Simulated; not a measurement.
**A convergence test on ZrSe2 (P-3m1): k mesh of the density**

Aim: see how gap, energy and time of ZrSe2 (P-3m1) follow the k mesh of the density.

Calculated with an electronic-structure code; DFT, PBE, plane waves, PAW; PAW set soft_1.

Most raw output is cut from this account.

### 1. Starting point

The structure is trigonal, space group P-3m1 (No. 164). Conventional cell: a = 3.766 Å, b = 3.766 Å, c = 6.150 Å, α = 90.00°, β = 90.00°, γ = 120.00°. Zr has 6 Se at 2.69 Å nearest. Nearest to Se lie 3 Zr at 2.69 Å. Farther neighbours and most contacts between anions are not listed.

Geometry: measured lattice cell, ions relaxed with PBE; the structure entry is the Materials Project's. The runs that relaxed it are not among those shown.

### 2. k mesh of the density: 3×3×2

Input file input.yaml:

```yaml
crystal:
  lattice:
    - [3.766, 0.0, 0.0]
    - [-1.883, 3.261452, 0.0]
    - [0.0, 0.0, 6.15]
  atoms:
    - { symbol: Zr, position: [0.0, 0.0, 0.0] }
    - { symbol: Se, position: [0.6666666667, 0.3333333333, 0.7419461872] }
    - { symbol: Se, position: [0.3333333333, 0.6666666667, 0.2580538128] }
kpoints:
  mp_grid: { grid: [3, 3, 2] }
  band_path:
    path:
      - [0.0, 0.0, 0.0]
      - [0.49999998, 3.0e-08, 0.0]
      - [0.33333332, 0.33333337, 0.0]
      - [0.0, 0.0, 0.5]
      - [0.49999998, 3.0e-08, 0.5]
      - [0.33333332, 0.33333337, 0.5]
    npoints: 1
hamiltonian:
  xc: pbe
  pseudopotentials: { kind: paw, paw: { folder: soft_1 } }
scf:
  occupations: { method: fixed }
  n_extra_bands: 5
output:
  eigenvalues: true
```

Started as:

```sh
$ dft run input.yaml --threads 3 --pin off --max-ram 92160MiB --backend cuda --events-out ev --progress --plain --runs-dir out --devices 1 --max-vram 13GiB
```

Elapsed: 6.4 s, on 1 × NVIDIA H100 80GB HBM3 (shared by 6 runs) with 3 threads of AMD EPYC 7R13 (Zen 3), shared host; peak memory 0.89 GiB.

This step gave:

```yaml
gap: 0.1227 eV
valence_top_at: Γ
conduction_bottom_at: L
least_direct_gap: 0.9401 eV
```

The gap is indirect, with the least direct gap 0.82 eV higher.

### 3. k mesh of the density: 6×6×2

Edit input.yaml of step 2 so:

```diff
@@ -10,3 +10,3 @@
 kpoints:
-  mp_grid: { grid: [3, 3, 2] }
+  mp_grid: { grid: [6, 6, 2] }
   band_path:
@@ -28 +28,5 @@
   eigenvalues: true
+  write_density: true
+  write_potential: true
+  elf: true
+  volumetric_format: npy
```

The job ended after 7.7 s (1 × NVIDIA H100 80GB HBM3 (shared by 6 runs) with 3 threads; peak memory 0.93 GiB; 3.2 s of CPU time).

Numbers from this step:

```yaml
gap: 0.1932 eV
valence_top_at: Γ
conduction_bottom_at: L
least_direct_gap: 1.021 eV
```

The gap is 0.193 eV, +0.070 eV from the run before at this level.

### 4. k mesh of the density: 12×12×4 (the default)

input.yaml, the sections that differ from step 3:

```yaml
kpoints:
  mp_grid: { grid: [12, 12, 4] }
  band_path:
    path:
      - [[0.0, 0.0, 0.0], [0.49999998, 3.0e-08, 0.0], [0.33333332, 0.33333337, 0.0], [0.0, 0.0, 0.0], [0.0, 0.0, 0.5], [0.49999998, 3.0e-08, 0.5], [0.33333332, 0.33333337, 0.5], [0.0, 0.0, 0.5]]
      - [[0.49999998, 3.0e-08, 0.5], [0.49999998, 3.0e-08, 0.0]]
      - [[0.33333332, 0.33333337, 0.5], [0.33333332, 0.33333337, 0.0]]
    npoints: 10
scf:
  occupations: { method: fermi_dirac, width: 0.02 }
  n_extra_bands: 5
# crystal, hamiltonian, output: as in step 3
```

It took 7 s on 1 × NVIDIA H100 80GB HBM3 (shared by 6 runs) with 3 threads; peak memory 0.94 GiB; 5.4 s of CPU time.

This step gave:

* gap: 0.2121 eV
* valence top at: Γ
* conduction bottom at: L
* least direct gap: 1.044 eV

The gap is 0.212 eV, +0.019 eV from the run before at this level.

### 5. k mesh of the density: 12×12×6

input.yaml, the sections that differ from step 4:

```yaml
kpoints:
  mp_grid: { grid: [12, 12, 6] }
  band_path:
    path:
      - [0.0, 0.0, 0.0]
      - [0.49999998, 3.0e-08, 0.0]
      - [0.33333332, 0.33333337, 0.0]
      - [0.0, 0.0, 0.5]
      - [0.49999998, 3.0e-08, 0.5]
      - [0.33333332, 0.33333337, 0.5]
    npoints: 1
scf:
  occupations: { method: fixed }
  n_extra_bands: 5
output:
  eigenvalues: true
# crystal, hamiltonian: as in step 4
```

Run time: 7 s. Hardware: 1 × NVIDIA H100 80GB HBM3 (shared by 6 runs) with 3 threads; peak memory 0.93 GiB; 5.7 s of CPU time.

Numbers from this step:

```yaml
gap: 0.2124 eV
valence_top_at: Γ
conduction_bottom_at: L
least_direct_gap: 1.045 eV
```

The gap is 0.212 eV, as in the run before at this level.

### 6. The series

Differences are against the last row; a negative gap means that bands overlap, and a run with a band path holds that path's time. Times are wall times on 1 × NVIDIA H100 80GB HBM3 (shared by 6 runs) with 3 threads of AMD EPYC 7R13 (Zen 3), shared host, good to a factor of about two.

| k mesh of the density | gap (eV) | direct gap (eV) | gap error (eV) | energy error (meV/atom) | irreducible k | time |
| --- | --- | --- | --- | --- | --- | --- |
| 3×3×2 | 0.123 | 0.940 | −0.090 | +94.3 | 6 | 6.4 s |
| 6×6×2 | 0.193 | 1.021 | −0.019 | +10.4 | 14 | 7.7 s |
| 12×12×4 | 0.212 | 1.044 | −0.0003 | +0.1 | 69 | 7 s |
| 12×12×6 | 0.212 | 1.045 | +0.000 | +0.0 | 100 | 7 s |

### 7. Results

```json
{
  "3×3×2": "0.123 eV",
  "6×6×2": "0.193 eV",
  "12×12×4": "0.212 eV",
  "12×12×6": "0.212 eV"
}
```

What this shows: The gap holds to 0.02 eV from 6×6×2 on. At 3×3×2 the gap is off by −0.090 eV and the energy by +94 meV/atom. The gap is read over the mesh and added points near the edges, so meshes differ mainly through the density and, for a hybrid, the exchange operator.

[Paths, hosts, dates, memory and timing lines, banners, echoed tables and standing remarks are left out of the program output.]

[Logs are printed without paths, hosts, clocks, repeated set-up lines and the standing remarks that a program may print on its own settings, such as how far it seeks lower states.]

[Runs of the session that timed out or met a known fault of the program may be left out.]

[Cells called generated may have been cut or substituted from an entry of the Crystallography Open Database or the Materials Project.]

[Hosts, paths, dates, database ids (printed as entryN), source tags and the programs' standing remarks are cut or masked in the printed files.]
